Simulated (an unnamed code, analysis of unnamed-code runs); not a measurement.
# Charge state +2 of Mo_i (6-fold void) in Na2MoO4 (Fd-3m), part 2 of 2

Wanted: the geometry of Mo_i (6-fold void) at charge +2 in Na2MoO4 (Fd-3m), and the states that it brings. We take a cell of 56 host atoms with 1 Mo put in.

unnamed code; plane-wave PAW DFT, PBEsol; relaxation and single points of a defect supercell at fixed charge in a uniform background.

So far: Starting point; Geometry, PBEsol.

## (3) Levels and charges at this geometry

Level of this step: plane-wave PAW DFT, PBEsol; single point of a charged defect supercell on the structure relaxed with PBEsol; PAW set soft_1 (unnamed code).

This run also reports how far each state near the gap is spread, and the spin density at the nuclei.

Input file qp2_M2.point/input.yaml:

```yaml
crystal:
  checkpoint: "../qp2_M2.relax_smeared.run"
  host: checkpoint
total_charge: 2
basis:
  ecutwfc: 420
  xc_grid: 2
hamiltonian:
  xc: pbesol
  pseudopotentials: { kind: paw, paw: { folder: soft_1 }, xc_functional: pbe }
kpoints:
  mp_grid: { grid: [1, 1, 1] }
magnetization:
  spin_polarized: true
  initial_magnetization: 2
  spin_locking: { lock_magnetization: hard }
scf:
  occupations: { method: fermi_dirac, width: 0.01 }
  max_iter: 80
output:
  forces: true
  eigenvalues: true
  charged_corrections:
    epsilon: 2.94
    static_epsilon: 6.43
    defect_position: [0.397476, 0.625, 0.352524]
  eigenstates: { localisation: true }
  populations: true
  efg: {}
  band_densities: [{ bands: [v1, v1] }, { bands: [c1, c1] }]
  write_density: true
  write_potential: true
  volumetric_format: npy
  elf: true
checkpoint:
  read: "../qp2_M2.relax_smeared.run"
  write: "../qp2_M2.point.run"
  compress: false
  write_wavefunctions: false
  write_every: 100000
```

Started as:

```console
> dft run input.yaml --threads 4 --pin off --max-ram 11304MiB --backend cpu --events-out ev --progress --plain --runs-dir out
```

Numbers of over 12 decimals in the logs are rounded to 6 here.

Log:

```text
[...]
crystal.checkpoint: the structure is that of <dir>, a `relax` run, at its step 27: its result, under pbesol at a charge of 2 e; 57 atoms read, 0 with a starting moment; crystal.structure_sha256 for this input is
Mo: output.efg is read without spin–orbit coupling, which moves field gradients at and beside such atoms by some per cent and up to a factor of two; PAW files take it under magnetization.noncollinear and magnetization.spin_orbit
[...]
Crystal: 57 atoms, lattice volume = 750.087 Å³
Basis set: ecut = 420 eV, 14771 PW (Γ), exchange–correlation on 128×128×128 points (8 copies of the dense FFT grid, shifted against one another)
Bands: 288, of which v1, the nominal top of the filled ones, is band 230 counted from 1 (229 counted from 0)
Symmetry: 1 space group operations
[...]
k-points: 1
[...]
Stability of the state it starts from, as read at its close in the collinear treatment: not read negative (Ritz values of 1 − χ₀K, real part plus size of imaginary part, from 1.1 to 1.2, by its mixing steps under no symmetry); [...]
Starting moments: Σ|m| = 2 μB on 57 of 57 sites; this step starts from the density that it was given
[...]
SCF iter   1: F=—  HF=-85684.652546 eV  |F-HF|=—  |Δ(HF+E_count)|=         —  Δρ=5.97e-7 (↑5.97e-7 ↓5.81e-7)  dr2=1.52e-8  dr2_m=2.14e-11  M=2.000 μB ∫|m|=2.174 μB  β_m=0.30  ethr=1.04e-11  ⟨swp⟩=3.0  Hψ=1369  notcnv=0
[...]
SCF iter   2: F=-85684.652546 eV  HF=-85684.652546 eV  |F-HF|=2.76e-10  |Δ(HF+E_count)|=   2.21e-9  Δρ=1.70e-7 (↑1.70e-7 ↓1.60e-7)  dr2=1.05e-9  dr2_m=2.99e-12  M=2.000 μB ∫|m|=2.174 μB  ethr=3.30e-12  ⟨swp⟩=6.0  Hψ=2420  notcnv=0
SCF 1 converged in 2 iterations: F = -85684.652546 eV  dr2 = 1.05e-9
[...]
SCF converged after 2 iterations
[...]
Magnetization: 2.0000 μB (231.0000 up, 229.0000 down)
Absolute magnetization: 2.1855 μB (∫|ρ↑−ρ↓|, with the PAW one-centre terms)
[...]
Per-site moments (μB) at R_I (Å): [(-2.39264347508481e-5, 0.936912), (5.1569486478803876e-5, 0.954282), (8.428760759322026e-5, 0.956812), [... 54 left out ...]
Free energy (F): -85684.652546 eV
[...]
Internal energy: -85684.652546 eV  (E = F + TS)
E sigma→0 (E₀):  -85684.652546 eV
Fermi energy:    7.538290 (↑ 7.767379, ↓ 6.980647) eV
[...]
--- Forces (eV/Å), atoms counted from 1 ---
  atom   1  Na    -0.00018441     0.00041375    -0.00014596
  atom   2  Na     0.00031396     0.00015358     0.00146025
  [... 5 atoms left out ...]
  atom   8  Na     0.00106899     0.00021135    -0.00035583
  [... 11 atoms left out ...]
  atom  20  Mo    -0.00001384    -0.00225628    -0.00082398
  [... 1 atom left out ...]
  atom  22  Mo    -0.00495535     0.00276364    -0.00152294
  [... 3 atoms left out ...]
  atom  26  O      0.00269156     0.00269535     0.00014741
  [... 3 atoms left out ...]
  atom  30  O     -0.00424468     0.00336258    -0.00054753
  [... 5 atoms left out ...]
  atom  36  O      0.00288584    -0.00174613     0.00478589
  [... 5 atoms left out ...]
  atom  42  O      0.00289614    -0.00189895    -0.00065751
  [... 6 atoms left out ...]
  atom  49  O     -0.00035054     0.00030475     0.00134179
  [... 4 atoms left out ...]
  atom  54  O      0.00076732     0.00024775    -0.00236090
  [... 2 atoms left out ...]
  atom  57  Mo    -0.00541774    -0.00204230     0.00381936
  max |Σ_I F_I| component: 1.31e-4 eV/Å
--- PAW observables at the nuclei: V_zz in 10²¹ V/m², potentials from the cell's mean, atoms counted from 1 ---
  [... 14 lines on atoms farther from the defect left out ...]
  atom   8  Na V_zz =    +1.001166   η = 0.2279   by run symmetry: allowed
            electrostatic potential = -979.750154 V   contact ρ = 5895.150987 e/Å³   contact ρ_s (e/Å³): all electrons +0.008396, valence +0.009091
  [... 22 lines on atoms farther from the defect left out ...]
  atom  20  Mo V_zz =   -18.621302   η = 0.6306   by run symmetry: allowed
[...]
atom  22  Mo V_zz =   -10.393815   η = 0.9954   by run symmetry: allowed
[...]
atom  26  O  V_zz =    -3.139693   η = 0.8795   by run symmetry: allowed
[...]
atom  30  O  V_zz =    -2.398265   η = 0.6867   by run symmetry: allowed
[...]
atom  36  O  V_zz =    -6.382654   η = 0.1707   by run symmetry: allowed
[...]
atom  42  O  V_zz =    +2.832246   η = 0.7436   by run symmetry: allowed
[...]
atom  49  O  V_zz =    -6.468321   η = 0.1336   by run symmetry: allowed
[...]
atom  54  O  V_zz =    -0.606575   η = 0.6286   by run symmetry: allowed
[...]
atom  57  Mo V_zz =   +17.629677   η = 0.4961   by run symmetry: allowed
[...]
--- Charged-cell corrections in eV (Makov–Payne, q = +2.000 e, ε = 2.940 of the electrons, 6.430 with the ions) ---
[...]
E_corr1          = +3.058925  (monopole, q²α_M/2εL)
  F Makov-Payne    = n/a  (the rows are of the electrons' constant alone; dft place-levels tells what screens the charge)
[...]
--- Band table (eV) ---
[...]
--- Löwdin populations: 57 sites ---
  site symbol       q [e]    m [muB]
     0     Na      8.2537     0.0005
     1     Na      8.2580    -0.0003
  [... 5 atoms left out ...]
     7     Na      8.2635     0.0002
  [... 11 atoms left out ...]
    19     Mo     12.5850     0.7522
  [... 1 atom left out ...]
    21     Mo     12.7781     0.6374
  [... 3 atoms left out ...]
    25      O      6.6388     0.0345
  [... 3 atoms left out ...]
    29      O      6.6405    -0.0187
  [... 5 atoms left out ...]
    35      O      6.6639     0.0537
  [... 5 atoms left out ...]
    41      O      6.6146     0.0342
  [... 6 atoms left out ...]
    48      O      6.6728     0.0491
  [... 4 atoms left out ...]
    53      O      6.5304     0.0353
  [... 2 atoms left out ...]
    56     Mo     12.6426     0.0633
  spilling = 0.004526 (of n_electrons = 460.000000)
--- Band densities, each state counted as filled ---
  window                                       electrons  max residual (eV)  cut levels
  bands: [v1, v1]                    1.000000 + 1.000000             1.4e-5           0
  bands: [c1, c1]                    1.000000 + 1.000000             1.7e-5           0
```

The job ended after 16 s (4 threads of Arm Neoverse V1, shared host; peak memory 1.4 GiB; 60 s of CPU time).

States next to the filling edge at the first k-point, on the run's own zero (eigenstates.tsv). The participation number counts the atoms that a state is spread over, of 57; bands count from 0.

```tsv
spin	band	energy (eV)	occupation	participation	largest share on	share
down	223	4.620	1.00	18.5	O35	0.12
down	224	4.636	1.00	18.0	O51	0.11
down	225	4.678	1.00	14.0	O51	0.13
down	226	4.694	1.00	11.9	O35	0.18
down	227	4.699	1.00	16.2	O51	0.13
down	228	6.099	1.00	4.8	Mo57	0.33
down	229	7.862	0.00	5.4	Mo22	0.38
down	230	8.078	0.00	3.9	Mo20	0.47
down	231	8.453	0.00	8.1	Mo17	0.24
down	232	8.609	0.00	8.1	Mo57	0.20
down	233	8.648	0.00	7.2	Mo17	0.31
up	225	4.673	1.00	14.9	O51	0.12
up	226	4.688	1.00	16.0	O35	0.11
up	227	4.694	1.00	12.8	O51	0.18
up	228	5.948	1.00	5.0	Mo57	0.30
up	229	7.131	1.00	4.6	Mo22	0.43
up	230	7.214	1.00	3.6	Mo20	0.50
up	231	8.320	0.00	8.6	Mo22	0.23
up	232	8.417	0.00	4.9	Mo20	0.41
up	233	8.524	0.00	4.0	Mo17	0.46
up	234	8.669	0.00	7.2	Mo57	0.29
up	235	8.861	0.00	7.1	Mo57	0.29
```

Under PBEsol at the zone centre alone, the highest filled state is spin up, spread over 4 of 57 atoms, and the lowest empty one, 0.65 eV above it, is spin down, spread over 5 of 57 atoms.

Löwdin populations of the atoms near the centre, and their excess over far atoms of the same element, which can also hold differences between inequivalent host sites (the log counts sites from 0):

```tsv
atom	distance from the centre (Å)	electrons	excess
Mo57	0.53	12.643	0.226
O36	1.62	6.664	-0.020
O49	1.75	6.673	-0.012
O54	2.09	6.530	-0.154
O26	2.09	6.639	-0.046
O42	2.18	6.615	-0.070
Mo20	2.27	12.585	0.169
O30	2.56	6.640	-0.044
```

The largest moments in the atoms' spheres: Mo20 0.33, Mo22 0.27, O52 0.06, O36 0.04, O46 0.04, O49 0.04 μB.

Contact couplings A = (2/3) μ0 ge μB gN μN ρs / (2S h), for each element's most abundant magnetic isotope:

```tsv
atom	isotope	distance from the centre (Å)	contact spin density (e/Å³)	A (MHz)
Mo22	95Mo	2.90	3.34	-72.4
Mo20	95Mo	2.27	2.48	-53.7
Mo57	95Mo	0.53	0.769	-16.7
O52	17O	5.01	0.199	-9.0
O36	17O	1.62	0.121	-5.4
O49	17O	1.75	0.0835	-3.7
O31	17O	6.76	0.0768	-3.4
Mo17	95Mo	5.06	-0.154	3.3
O38	17O	4.25	0.0708	-3.2
O26	17O	2.09	0.0438	-2.0
```

Spin density in the ac plane at fractional y = 0.625, through the centre, with atoms of Na and O and Mo within 0.45 Å of it.

Ten even steps from '0' (-3.19 × 1e-2 e/Å³) to '9' (7.57 × 1e-2 e/Å³), each cell a mean:
```
2222222222222222222222222
2222222222222223332222222
2222222222222223322222222
2222222222222223332222222
2222222222222223332222222
2222222222222222222222222
2222222222222333332222222
2222222221123333333233332
2222222210023444333233333
2222222221134776433233332
2222222222235996433233222
2233323333333664332222222
2333333333333223222222222
2335432334432258433222222
2349723336533798433222222
2334433334324862333222222
2222444434334532222222222
2223333346434333222222222
2222333334333333222222222
2222233334323332222222222
2222222347633222222222222
2222222334433222222222222
2222222232333222222222222
2222222222233222222222222
```
Columns run along a (9.1 Å), rows up along c (9.1 Å). Atoms in or near the plane, at fractional coordinates: Na at (0.12, 0.64), Na at (0.65, 0.10), Na at (0.37, 0.88), Na at (0.86, 0.38), O at (0.38, 0.63), O at (0.90, 0.12), O at (0.12, 0.89), O at (0.57, 0.39), O at (0.16, 0.36), O at (0.64, 0.85), O at (0.40, 0.12), O at (0.86, 0.63), Mo at (0.37, 0.31).

ELF in the ac plane at fractional y = 0.625, through the centre, with atoms of Na and O and Mo within 0.45 Å of it. It is the smooth field of the valence electrons, not physical close to the nuclei.

Ten even steps from '0' (0.01) to '9' (0.84), each cell a mean:
```
2589860012100023321001111
4888981266630389985100001
7976981363550699898300002
6999970265630797587300001
2688740023300599885100000
0111100012110268852113420
0133200588862024311257872
0466611899995100001588995
0554621895795100003885796
0466611898883111003898996
0033200589741222101689984
0000000134311233200123331
0146651001113788620001100
0599985111127879950156640
1799896257527758960364560
1798795587845989950265650
0489983686852788630034410
0157851477741233100000111
1002310145542100000146776
5100001367886103540189999
6200001697698126563189679
4100001699898136354189788
2101100389996026662069986
1135520013331001210026642
```
Columns run along a (9.1 Å), rows up along c (9.1 Å). Atoms in or near the plane, at fractional coordinates: Na at (0.12, 0.64), Na at (0.65, 0.10), Na at (0.37, 0.88), Na at (0.86, 0.38), O at (0.38, 0.63), O at (0.90, 0.12), O at (0.12, 0.89), O at (0.57, 0.39), O at (0.16, 0.36), O at (0.64, 0.85), O at (0.40, 0.12), O at (0.86, 0.63), Mo at (0.37, 0.31).

Valence density in the ac plane at fractional y = 0.625, through the centre, with atoms of Na and O and Mo within 0.45 Å of it. It is the smooth field of the valence electrons, not physical close to the nuclei.

Values in e/Å³, 13 rows by 16 columns, each cell a mean:
```
 1  2  2  0  0  2  3  0  0  0  1  0  0  0  0  0
 1  4  5  1  0  8 13  1  0  3  5  1  0  0  0  0
 0  1  1  0  0  1  1  0  0  2  3  1  0  0  0  0
 0  1  1  0  0  1  1  0  0  0  0  0  0  1  1  0
 0  9 11  1  0  3  6  1  0  0  0  0  1  5  4  1
 0  2  2  0  0  1  2  1  0  0  0  0  0  2  2  0
 0  0  0  0  0  0  0  0  1  1  0  0  0  0  0  0
 0  1  2  1  0  1  1  1  3  5  1  0  0  7  6  0
 0  1  5  3  1  5  5  1  2  3  1  0  0  7  5  0
 0  0  1  0  1  4  4  1  0  0  0  0  0  0  0  0
 0  0  0  0  0  1  3  1  0  0  1  0  0  1  3  1
 0  0  0  0  0  2  5  2  0  2 15  5  0  2  6  2
 0  0  0  0  0  0  1  0  0  0  3  1  0  0  1  1
```
Columns run along a (9.1 Å), rows up along c (9.1 Å). Atoms in or near the plane, at fractional coordinates: Na at (0.12, 0.64), Na at (0.65, 0.10), Na at (0.37, 0.88), Na at (0.86, 0.38), O at (0.38, 0.63), O at (0.90, 0.12), O at (0.12, 0.89), O at (0.57, 0.39), O at (0.16, 0.36), O at (0.64, 0.85), O at (0.40, 0.12), O at (0.86, 0.63), Mo at (0.37, 0.31).

## (4) One more run at this charge

A result that moves with a numerical setting isn't converged in it, so settings are changed against the first run's last step.

Input file qp2_M2.try0/input.yaml:

```yaml
crystal:
  lattice:
    - [9.08595436, 0.0, 0.0]
    - [0.0, 9.08595436, 0.0]
    - [0.0, 0.0, 9.08595436]
  atoms:
    - { symbol: Na, position: [0.122016, 0.14197701, 0.10467487] }
    - { symbol: Na, position: [0.11945512, 0.61361265, 0.63715052] }
[... 1 atom line left out ...]
    - { symbol: Na, position: [0.65238567, 0.61743736, 0.09993147] }
[... 3 atom lines left out ...]
    - { symbol: Na, position: [0.63249502, 0.88607381, 0.37538642] }
    - { symbol: Na, position: [0.38434101, 0.35208743, 0.10044359] }
[... 10 atom lines left out ...]
    - { symbol: Mo, position: [0.50006559, 0.50212496, 0.54495773] }
[... 1 atom line left out ...]
    - { symbol: Mo, position: [0.17871464, 0.85062102, 0.29552572] }
[... 3 atom lines left out ...]
    - { symbol: O, position: [0.3803796, 0.85471958, 0.36001326] }
[... 3 atom lines left out ...]
    - { symbol: O, position: [0.37864353, 0.62413152, 0.63403042] }
[... 5 atom lines left out ...]
    - { symbol: O, position: [0.57216254, 0.62810882, 0.39025956] }
[... 5 atom lines left out ...]
    - { symbol: O, position: [0.1585197, 0.64797381, 0.35687854] }
[... 6 atom lines left out ...]
    - { symbol: O, position: [0.3727083, 0.43732896, 0.38729543] }
[... 4 atom lines left out ...]
    - { symbol: O, position: [0.39962189, 0.60806784, 0.12268692] }
[... 2 atom lines left out ...]
    - { symbol: Mo, position: [0.36815877, 0.64364442, 0.3051825] }
  host:
    repeats: [1, 1, 1]
    atoms:
      - { symbol: Na, position: [0.125, 0.125, 0.125] }
      - { symbol: Na, position: [0.125, 0.625, 0.625] }
      # ... 54 more atoms of the perfect host
total_charge: 2
basis:
  ecutwfc: 420
  xc_grid: 1
hamiltonian:
  xc: pbesol
  pseudopotentials: { kind: paw, paw: { folder: soft_1 }, xc_functional: pbe }
kpoints:
  mp_grid: { grid: [1, 1, 1] }
magnetization:
  spin_polarized: true
  initial_magnetization: 2
  spin_locking: { lock_magnetization: hard }
scf:
  occupations: { method: fermi_dirac, width: 0.01 }
  max_iter: 80
output:
  forces: true
  eigenvalues: true
  charged_corrections:
    epsilon: 2.94
    static_epsilon: 6.43
    defect_position: [0.397476, 0.625, 0.352524]
```

Log:

```text
[...]
Crystal: 57 atoms, lattice volume = 750.087 Å³
Basis set: ecut = 420 eV, 14771 PW (Γ)
Bands: 288, of which v1, the nominal top of the filled ones, is band 230 counted from 1 (229 counted from 0)
Symmetry: 1 space group operations
[...]
k-points: 1
[...]
Starting moments: Σ|m| = 2 μB on 57 of 57 sites
[...]
SCF iter   1: F=—  HF=-85662.763965 eV  |F-HF|=—  |Δ(HF+E_count)|=         —  Δρ=5.57e-2 (↑5.45e-2 ↓5.57e-2)  dr2=1.43e2  dr2_m=1.12e-1  M=2.000 μB ∫|m|=2.017 μB  β_m=0.30  ethr=3.10e-3  ⟨swp⟩=6.0  Hψ=2008  notcnv=0
[...]
SCF iter  14: F=-85684.653291 eV  HF=-85684.653291 eV  |F-HF|=2.85e-9  |Δ(HF+E_count)|=   4.71e-9  Δρ=3.24e-7 (↑3.24e-7 ↓3.21e-7)  dr2=5.25e-9  dr2_m=5.26e-12  M=2.000 μB ∫|m|=2.174 μB  ethr=5.17e-12  ⟨swp⟩=10.5  Hψ=3238  notcnv=0
SCF 1 converged in 14 iterations: F = -85684.653291 eV  dr2 = 5.25e-9
[...]
SCF converged after 14 iterations
[...]
Magnetization: 2.0000 μB (231.0000 up, 229.0000 down)
Absolute magnetization: 2.1855 μB (∫|ρ↑−ρ↓|, with the PAW one-centre terms)
[...]
Per-site moments (μB) at R_I (Å): [(-2.3983425909155743e-5, 0.936912), (5.154913411114543e-5, 0.954282), (8.423228990157146e-5, 0.956812), [... 54 left out ...]
Free energy (F): -85684.653291 eV
[...]
Internal energy: -85684.653291 eV  (E = F + TS)
E sigma→0 (E₀):  -85684.653291 eV
Fermi energy:    7.538439 (↑ 7.767523, ↓ 6.980762) eV
[...]
--- Forces (eV/Å), atoms counted from 1 ---
  atom   1  Na    -0.00232258    -0.00034901     0.00067847
  atom   2  Na    -0.00187587     0.00220182     0.00252777
  [... 5 atoms left out ...]
  atom   8  Na     0.00232251     0.00195820    -0.00074196
  [... 11 atoms left out ...]
  atom  20  Mo    -0.00007485    -0.00225718    -0.00061866
  [... 1 atom left out ...]
  atom  22  Mo    -0.00489461     0.00273815    -0.00126462
  [... 3 atoms left out ...]
  atom  26  O      0.00102122     0.00173420    -0.00008710
  [... 3 atoms left out ...]
  atom  30  O     -0.00449256     0.00181825    -0.00360722
  [... 5 atoms left out ...]
  atom  36  O      0.00379559    -0.00198922     0.00449615
  [... 5 atoms left out ...]
  atom  42  O      0.00261540    -0.00171725    -0.00024433
  [... 6 atoms left out ...]
  atom  49  O     -0.00064110     0.00031776     0.00128463
  [... 4 atoms left out ...]
  atom  54  O      0.00030294     0.00084674    -0.00327160
  [... 2 atoms left out ...]
  atom  57  Mo    -0.00542480    -0.00199295     0.00403552
  max |Σ_I F_I| component: 1.75e-2 eV/Å
[...]
E_corr1          = +3.058925  (monopole, q²α_M/2εL)
[...]
--- Band table (eV) ---
[...]
```

Elapsed: 23 s, on 4 threads; peak memory 1.4 GiB; 88 s of CPU time.

In the SCF lines HF is the Harris–Foulkes energy and dr2 the Hartree energy of the density residual, in eV; the loop may stop once dr2 is under the threshold and the program's other checks hold. Hψ counts applications of the Hamiltonian.

The change under test: basis.xc_grid = 1 (was 2). Keys that steer the run, such as step limits, occupations and the start, can differ too, as the input shows.

The energy moves by -0.001 eV against the sound run on this structure.

## (5) Results

* charge: +2
* total moment: 2.00 μB, locked in the input
* energy gained in the first finished relaxation of this state as set up: 12.11 eV, from the start as set up
* largest displacement from the places given at the start: 1.19 Å
* neighbours of Mo57: O 1.71, O 1.96, O 1.98, O 2.01, O 2.02, Mo 2.55 Å
* highest filled state at the first k-point: spin up, spread over 4 of 57 atoms
* lowest empty state at the first k-point: 0.65 eV above it, spin down, spread over 5 of 57 atoms
* largest contact hyperfine coupling: -72 MHz (95Mo, Mo22)

In words: At charge +2 the cell relaxes by 12.11 eV from its start (a figure that depends in part on that start) in its first finished relaxation; after the last one (PBEsol) atoms stand up to 1.19 Å from the places given at the start; at the first k-point the highest filled state is spread over 4 of 57 atoms and the lowest empty one lies 0.65 eV above it. The energy fell by 12.115 eV from the randomly displaced start; against the sites as typed, Mo22 ends farthest off, by 1.19 Å, once the mean shift is taken out. Keep in mind: sampling at the zone centre alone can move energies of charged and open-shell states by tenths of an eV or more in cells of this size; PBEsol makes the gap too small and tends to spread out bound carriers.

[Logs are printed without paths, hosts, clocks, repeated set-up lines and the standing remarks that a program may print on its own settings, such as how far it seeks lower states.]

[Hosts, paths, dates, database ids (printed as entryN), source tags and the programs' standing remarks are cut or masked in the printed files.]

[A defect's name tells the site on which it was built; relaxed atoms can leave that site.]

[For some hosts the program warned that the k-mesh of the response run may be too coarse for force constants and the static dielectric constant; such warnings are not shown here.]
